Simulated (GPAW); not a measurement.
## Cu3N (Pm-3m): dielectric function

What do local fields and a kernel do to the response of Cu3N (Pm-3m)?

Main program and level: GPAW 26.7.0; PBE and many-body steps on it, plane waves.

The database entry behind the starting cell differs from later determinations by our own check (0.1 to 0.3 % short, probably kX units), so it need not match the best structure at ambient conditions.

## (1) The structure

The structure is cubic, space group Pm-3m (No. 221). The conventional cell has a = 3.807 Å, b = 3.807 Å, c = 3.807 Å, α = 90.00°, β = 90.00°, γ = 90.00°. Cu has 2 N at 1.90 Å nearest. Nearest to N lie 6 Cu at 1.90 Å. Farther neighbours and most contacts between anions are not listed.

Structure file:

```xyz
4
Lattice="3.8070 0.0000 0.0000 0.0000 3.8070 0.0000 0.0000 0.0000 3.8070" Properties=species:S:1:pos:R:3 pbc="T T T"
Cu    1.9035    0.0000    0.0000
Cu    0.0000    1.9035    0.0000
Cu    0.0000    0.0000    1.9035
N     0.0000    0.0000    0.0000
```

The cell and positions come from the Crystallography Open Database and are kept as given unless a step says otherwise.

## (2) Empty states on the mesh, 8×8×8 mesh, 73 bands

This step: GPAW 26.7.0; DFT, PBE, plane waves, PAW.

The sums over transitions need many empty states on a uniform mesh; this step solves for them.

Contents of run.py:

```python
import json
import numpy as np
from gpaw.mpi import world
from gpaw import GPAW

calc = GPAW('gs.gpw').fixed_density(kpts={'size': (8, 8, 8), 'gamma': True},
    nbands=85,
    convergence={'bands': 73},
    txt='nscf.txt')
calc.write('full.gpw', mode='all')
res = {}
kpts = calc.get_ibz_k_points()
res['kpts'] = kpts
res['eigenvalues'] = [calc.get_eigenvalues(kpt=k) for k in range(len(kpts))]
res['n_electrons'] = calc.get_number_of_electrons()

if world.rank == 0:
    with open('result.json', 'w') as f:
        json.dump(res, f, default=lambda x: x.tolist())
```

On the command line:

```console
$ mpirun -n 4 gpaw python run.py
```

Numbers of over 12 decimals in the logs are rounded to 6 here.

The program printed:

```text
Diagonalizing LCAO Hamiltonian
Converting LCAO to pw mode
convergence criteria:
- Maximum integral of absolute [eigenst]ate change: 4e-08 eV^2 / valence electron
maximum number of iterations: 100

SCF iterations
|iter     |     time |      energy | eigst |  dens |
|iter:   1|  |             | +3.77 |       |
|iter:   2|  |             | +2.42 |       |
|iter:   3|  |             | +1.36 |       |
[...]
|iter:  11|  |             | -6.22 |       |
|iter:  12|  |             | -6.97 |       |
|iter:  13|  |             | -7.51c|       |
SCF steps: 13
  __  _  _
 | _ |_)|_||  |
 |__||  | ||/\| - 26.7.0

Input parameters:
  mode=PW(ecut=600.0),
  convergence={'bands': 73},
  gpts=array([24, 24, 24]),
  kpts=MonkhorstPack(size=(8, 8, 8), gamma=True),
  maxiter=100,
  nbands=85,
  occupations=Occupations(name='fermi-dirac', width=0.001, fixmagmom=False),
  parallel={},
  xc=XC(name='PBE')
# Writing to full.gpw (mode='all')
  [... matrices ...]

timing:  # [seconds]
  Total: 0.053  # ━━━━━━━━━━━━━━━━━━━━━━━━━━━━━━━━━━━━━━━━━━━━━━━━━━━━━━━━━━━
```

It took 23 s on 4 MPI ranks of Intel Xeon Platinum 8559C (Emerald Rapids), shared host; peak memory 0.87 GiB; 92 s of CPU time.

Numbers from this step:

- gap: 0.1697 eV
- k of the valence top: 0.5, 0.5, 0.5
- k of the conduction bottom: 0.5, 0.5, 0
- least direct gap: 0.7034 eV
- k points computed: 35
- lowest point of the top converged band, above the valence top: 48.81 eV

On this mesh the gap is 0.170 eV.

## (3) RPA response

The response function is computed on a frequency grid, with local fields up to the given cutoff.

This step: linear response, RPA, on PBE, plane waves, PAW.

Contents of run.py:

```python
import json
import numpy as np
from gpaw.mpi import world
from gpaw.response.df import DielectricFunction

df = DielectricFunction('full.gpw',
    ecut=50,
    nbands=73,
    eta=0.2,
    frequencies={'type': 'nonlinear', 'domega0': 0.05, 'omega2': 10.0},
    intraband=False,
    txt='df.txt')
res = {'optical': {}, 'eels': []}
for d in 'x':
    y0, y = df.get_dielectric_function(direction=d, xc='RPA', filename=None)
    res['optical'][d] = [y0.real, y0.imag, y.real, y.imag]
res['w'] = df.get_frequencies()
for q_c in [[0.125, 0, 0], [0.25, 0, 0], [0.5, 0, 0], [0.75, 0, 0], [1.25, 0, 0]]:
    res['eels'].append(df.get_eels_spectrum(q_c=q_c, xc='RPA', filename=None))

if world.rank == 0:
    with open('result.json', 'w') as f:
        json.dump(res, f, default=lambda x: x.tolist())
```

On the command line:

```console
$ mpirun -n 4 gpaw python run.py
```

The program printed:

```text
Using integrator: PointIntegrator
NonLinearFrequencyDescriptor(from 0.000 to 70.750 eV, 361 points)
Nonperiodic BCs:  [False False False]
Using integrator: PointIntegrator
NonLinearFrequencyDescriptor(from 0.000 to 70.750 eV, 361 points)
Nonperiodic BCs:  [False False False]

Calculating chi0 body with:
    Ground state adapter containing:
    Number of spins: 1
    Number of kpoints: 512
    Number of irreducible kpoints: 35
    Number of completely occupied states: 19
    Number of partially occupied states: 19
    Occupied states memory: 4.0078125 M / cpu

    Linear response parametrization:
    q_c: [0.0, 0.0, 0.0]
    Number of frequency points: 361
    Planewave cutoff: 50.0
    Number of bands: 73
    Number of planewaves: 33
    Broadening (eta): 0.2
    comm.size: 4
    kncomm.size: 4
    blockcomm.size: 1

    Memory estimate of potentially large arrays:
        chi0_wGG: 5.998672 M / cpu
Integrating chi0 body.

Symmetries of q_c:
    Direct symmetries (Uq -> q): 48
    Indirect symmetries (TUq -> q): 0
In total 48 allowed symmetries.

  [... matrices ...]
35 groups of equivalent kpoints. 93.1640625% reduction.

Integral kind: spectral function

Calculating chi0 optical extensions with:
    Ground state adapter containing:
    Number of spins: 1
    Number of kpoints: 512
    Number of irreducible kpoints: 35
    Number of completely occupied states: 19
    Number of partially occupied states: 19
    Occupied states memory: 4.0078125 M / cpu

    Linear response parametrization:
    Number of frequency points: 361
    Planewave cutoff: 50.0
    Number of bands: 73
    Number of planewaves: 33
    Broadening (eta): 0.2
Integrating chi0 head and wings.

Symmetries of q_c:
    Direct symmetries (Uq -> q): 48
    Indirect symmetries (TUq -> q): 0
In total 48 allowed symmetries.

  [... matrices ...]
35 groups of equivalent kpoints. 93.1640625% reduction.

Integral kind: spectral function wings

Calculating chi0 body with:
    Ground state adapter containing:
    Number of spins: 1
    Number of kpoints: 512
    Number of irreducible kpoints: 35
    Number of completely occupied states: 19
    Number of partially occupied states: 19
    Occupied states memory: 4.0078125 M / cpu

    Linear response parametrization:
    q_c: [0.125, 0.0, 0.0]
    Number of frequency points: 361
    Planewave cutoff: 50.0
    Number of bands: 73
    Number of planewaves: 41
    Broadening (eta): 0.2
    comm.size: 4
    kncomm.size: 4
    blockcomm.size: 1

    Memory estimate of potentially large arrays:
        chi0_wGG: 9.259659 M / cpu
Integrating chi0 body.

Symmetries of q_c:
    Direct symmetries (Uq -> q): 8
    Indirect symmetries (TUq -> q): 0
In total 8 allowed symmetries.

  [... matrices ...]
120 groups of equivalent kpoints. 76.5625% reduction.

Integral kind: spectral function

[... 4 further calls ...]
```

Wall time 27 s (4 MPI ranks); peak memory 1.2 GiB; 1.8 min of CPU time.

This step gave:

```yaml
eps_at_zero_frequency: 16.45
the_same_without_local_fields: 17.39
```

The static value is 16.45.

The ε₂ has structure finer than the step of the table below, so its rows give means over 1 eV, whole bins alone (the curve runs from 0 to 39.8 eV). Peaks (eV: height): xx, no local fields 1.2: 16.9, 2.6: 10.4, 3.6: 9.44; xx, local fields 1.2: 15.9, 2.6: 9.77, 3.6: 8.95.

RPA, broadening 0.2 eV. Table of ε₂ by photon energy; means over each step:

```
photon energy (eV)  xx, no local fields  xx, local fields
                 1                 10.7              10.1
                 2                 9.21              8.60
                 3                 7.99              7.48
                 4                 6.71              6.42
                 5                 4.72              4.50
                 6                 4.37              4.27
                 7                 3.61              3.53
                 8                 3.05              2.91
                 9                 3.15              2.88
                10                 2.59              2.40
                11                 1.74              1.60
                12                 1.52              1.27
                13                 1.40              1.21
                14                 1.10             0.917
                15                0.869             0.734
                16                0.634             0.570
                17                0.495             0.425
                18                0.544             0.460
                19                0.545             0.454
                20                0.606             0.490
                21                0.653             0.566
                22                0.684             0.610
                23                0.599             0.567
                24                0.538             0.501
                25                0.431             0.408
                26                0.380             0.362
                27                0.336             0.364
                28                0.281             0.332
                29                0.262             0.303
                30                0.243             0.277
                31                0.239             0.259
                32                0.245             0.276
                33                0.230             0.265
                34                0.211             0.245
                35                0.202             0.223
                36                0.195             0.220
                37                0.170             0.194
                38                0.169             0.200
                39                0.162             0.190
```

Optical limit, local fields. Table of loss function, xx by energy loss; read off at these points:

energy loss (eV), loss function, xx and a bar:
```
      0.0       0.00 
      1.0       0.02 
      2.0       0.08 #
      3.0       0.11 ##
      4.0       0.17 ###
      5.0       0.21 ####
      6.0       0.22 ####
      7.0       0.28 #####
      8.0       0.35 ######
      9.0       0.33 ######
     10.0       0.42 ########
     11.0       0.58 ###########
     12.0       0.81 ###############
     13.0       0.78 ##############
     14.0       1.11 ####################
     15.0       1.29 ########################
     16.0       1.55 ############################
     16.2       1.65 ##############################
     17.0       1.16 #####################
     18.0       0.85 ################
     19.0       0.73 #############
     20.0       0.61 ###########
     21.0       0.67 ############
     22.0       0.67 ############
     23.0       0.81 ###############
     24.0       0.92 #################
     25.0       0.81 ###############
     26.0       0.69 #############
     27.0       0.65 ############
     28.0       0.62 ###########
     29.0       0.55 ##########
     30.0       0.51 #########
     31.0       0.44 ########
     32.0       0.46 ########
     33.0       0.45 ########
     34.0       0.43 ########
     35.0       0.38 #######
     36.0       0.37 #######
     37.0       0.33 ######
     38.0       0.33 ######
     39.0       0.31 ######
```

The -Im 1/eps(q) has structure finer than the step of the table below, so its rows give means over 2.5 eV, whole bins alone (the curve runs from 0 to 39.8 eV). Peaks (eV: height): q = 0.206 1/A 16.20: 1.39, 24.00: 0.900; q = 0.413 1/A 15.00: 1.18, 24.20: 0.882; q = 0.825 1/A 15.00: 0.965, 24.40: 0.781; q = 1.238 1/A 15.80: 0.664, 25.00: 0.655; q = 2.063 1/A 11.40: 0.242, 16.00: 0.238, 33.20: 0.442.

RPA, local fields; q along the first reciprocal vector. Table of -Im 1/eps(q) by energy loss; means over each step:

```
energy loss (eV)  q = 0.206 1/A  q = 0.413 1/A  q = 0.825 1/A  q = 1.238 1/A  q = 2.063 1/A
             2.5         0.0743         0.0514         0.0267         0.0186         0.0118
             5.0          0.186          0.185          0.143          0.109         0.0681
             7.5          0.279          0.265          0.224          0.197          0.132
            10.0          0.406          0.396          0.346          0.274          0.168
            12.5          0.713          0.674          0.579          0.419          0.199
            15.0           1.15           1.05          0.793          0.555          0.204
            17.5          0.887          0.811          0.591          0.449          0.197
            20.0          0.602          0.615          0.592          0.475          0.263
            22.5          0.716          0.712          0.667          0.562          0.319
            25.0          0.817          0.804          0.747          0.614          0.346
            27.5          0.661          0.651          0.634          0.592          0.360
            30.0          0.565          0.561          0.539          0.519          0.360
            32.5          0.528          0.532          0.516          0.507          0.418
            35.0          0.496          0.501          0.501          0.475          0.392
            37.5          0.442          0.450          0.440          0.424          0.369
```

## (4) ALDA response

This step: linear response, ALDA, on PBE, plane waves, PAW.

Edit run.py of step 3 so:

```diff
@@ -14,7 +14,7 @@
 for d in 'x':
-    y0, y = df.get_dielectric_function(direction=d, xc='RPA', filename=None)
+    y0, y = df.get_dielectric_function(direction=d, xc='ALDA', filename=None)
     res['optical'][d] = [y0.real, y0.imag, y.real, y.imag]
 res['w'] = df.get_frequencies()
-for q_c in [[0.125, 0, 0], [0.25, 0, 0], [0.5, 0, 0], [0.75, 0, 0], [1.25, 0, 0]]:
-    res['eels'].append(df.get_eels_spectrum(q_c=q_c, xc='RPA', filename=None))
+for q_c in [[0.5, 0, 0]]:
+    res['eels'].append(df.get_eels_spectrum(q_c=q_c, xc='ALDA', filename=None))
```

On the command line:

```console
$ mpirun -n 4 gpaw python run.py
```

The program printed:

```text
Using integrator: PointIntegrator
NonLinearFrequencyDescriptor(from 0.000 to 70.750 eV, 361 points)
Nonperiodic BCs:  [False False False]
Using integrator: PointIntegrator
NonLinearFrequencyDescriptor(from 0.000 to 70.750 eV, 361 points)
Nonperiodic BCs:  [False False False]

Calculating chi0 body with:
    Ground state adapter containing:
    Number of spins: 1
    Number of kpoints: 512
    Number of irreducible kpoints: 35
    Number of completely occupied states: 19
    Number of partially occupied states: 19
    Occupied states memory: 4.0078125 M / cpu

    Linear response parametrization:
    q_c: [0.0, 0.0, 0.0]
    Number of frequency points: 361
    Planewave cutoff: 50.0
    Number of bands: 73
    Number of planewaves: 33
    Broadening (eta): 0.2
    comm.size: 4
    kncomm.size: 4
    blockcomm.size: 1

    Memory estimate of potentially large arrays:
        chi0_wGG: 5.998672 M / cpu
Integrating chi0 body.

Symmetries of q_c:
    Direct symmetries (Uq -> q): 48
    Indirect symmetries (TUq -> q): 0
In total 48 allowed symmetries.

  [... matrices ...]
35 groups of equivalent kpoints. 93.1640625% reduction.

Integral kind: spectral function

Calculating chi0 optical extensions with:
    Ground state adapter containing:
    Number of spins: 1
    Number of kpoints: 512
    Number of irreducible kpoints: 35
    Number of completely occupied states: 19
    Number of partially occupied states: 19
    Occupied states memory: 4.0078125 M / cpu

    Linear response parametrization:
    Number of frequency points: 361
    Planewave cutoff: 50.0
    Number of bands: 73
    Number of planewaves: 33
    Broadening (eta): 0.2
Integrating chi0 head and wings.

Symmetries of q_c:
    Direct symmetries (Uq -> q): 48
    Indirect symmetries (TUq -> q): 0
[...]
RSHE of atom 1
      (l,m)   max weight  avg weight  included
[...]
In total: 1.000000 of the surface norm square is covered on average
      In total: 1.000000 of the surface norm square could be covered on average

    RSHE of atom 2
      (l,m)   max weight  avg weight  included
[...]
[... further lines of this kind ...]
      In total: 1.000000 of the surface norm square is covered on average
      In total: 1.000000 of the surface norm square could be covered on average

[...]
(4,-2)  0.00000000  0.00000000  yes
      (4,-1)  0.00000000  0.00000000  yes
[...]
[... matrices ...]

Calculating chi0 body with:
    Ground state adapter containing:
    Number of spins: 1
    Number of kpoints: 512
    Number of irreducible kpoints: 35
    Number of completely occupied states: 19
    Number of partially occupied states: 19
    Occupied states memory: 4.0078125 M / cpu

    Linear response parametrization:
    q_c: [0.5, 0.0, 0.0]
    Number of frequency points: 361
    Planewave cutoff: 50.0
    Number of bands: 73
    Number of planewaves: 44
    Broadening (eta): 0.2
    comm.size: 4
    kncomm.size: 4
    blockcomm.size: 1

    Memory estimate of potentially large arrays:
        chi0_wGG: 10.664306640625 M / cpu
Integrating chi0 body.

Symmetries of q_c:
    Direct symmetries (Uq -> q): 16
    Indirect symmetries (TUq -> q): 0
In total 16 allowed symmetries.

  [... matrices ...]
75 groups of equivalent kpoints. 85.3515625% reduction.

Integral kind: spectral function

Calculating ALDA kernel
Calculating f(G)
    Calculating PAW corrections

[...]
[... further lines of this kind ...]
[...]
RSHE of atom 2
      (l,m)   max weight  avg weight  included
      In total: 1.000000 of the surface norm square is covered on average
      In total: 1.000000 of the surface norm square could be covered on average

    RSHE of atom 3
      (l,m)   max weight  avg weight  included
      In total: 1.0 of the surface norm square is covered on average
      In total: 1.0 of the surface norm square could be covered on average
```

Run time: 13 s. Hardware: 4 MPI ranks; peak memory 1.3 GiB; 51 s of CPU time.

This step gave:

```
ε at zero frequency           : 16.62
the same without local fields : 17.39
```

The static value is 16.62.

The ε₂ has structure finer than the step of the table below, so its rows give means over 1 eV, whole bins alone (the curve runs from 0 to 39.8 eV). Peaks (eV: height): xx, no local fields 1.2: 16.9, 2.6: 10.4, 3.6: 9.44; xx, local fields 1.2: 16.1, 2.6: 9.91, 3.6: 9.05.

ALDA, broadening 0.2 eV. ε₂ against photon energy; means over each step:

```
photon energy (eV)  xx, no local fields  xx, local fields
                 1                 10.7              10.2
                 2                 9.21              8.72
                 3                 7.99              7.61
                 4                 6.71              6.47
                 5                 4.72              4.54
                 6                 4.37              4.28
                 7                 3.61              3.53
                 8                 3.05              2.90
                 9                 3.15              2.90
                10                 2.59              2.41
                11                 1.74              1.61
                12                 1.52              1.29
                13                 1.40              1.23
                14                 1.10             0.934
                15                0.869             0.754
                16                0.634             0.585
                17                0.495             0.433
                18                0.544             0.472
                19                0.545             0.469
                20                0.606             0.510
                21                0.653             0.585
                22                0.684             0.623
                23                0.599             0.576
                24                0.538             0.504
                25                0.431             0.420
                26                0.380             0.374
                27                0.336             0.374
                28                0.281             0.335
                29                0.262             0.303
                30                0.243             0.277
                31                0.239             0.262
                32                0.245             0.278
                33                0.230             0.265
                34                0.211             0.244
                35                0.202             0.224
                36                0.195             0.221
                37                0.170             0.195
                38                0.169             0.201
                39                0.162             0.190
```

[end of part 1 of 2]

[Paths, hosts, dates, memory and timing lines, banners, echoed tables and standing remarks are left out of the program output.]

[Logs are printed without paths, hosts, clocks, repeated set-up lines and the standing remarks that a program may print on its own settings, such as how far it seeks lower states.]

[Runs of the session that timed out or met a known fault of the program may be left out.]

[Hosts, paths, dates, database ids (printed as entryN), source tags and the programs' standing remarks are cut or masked in the printed files.]
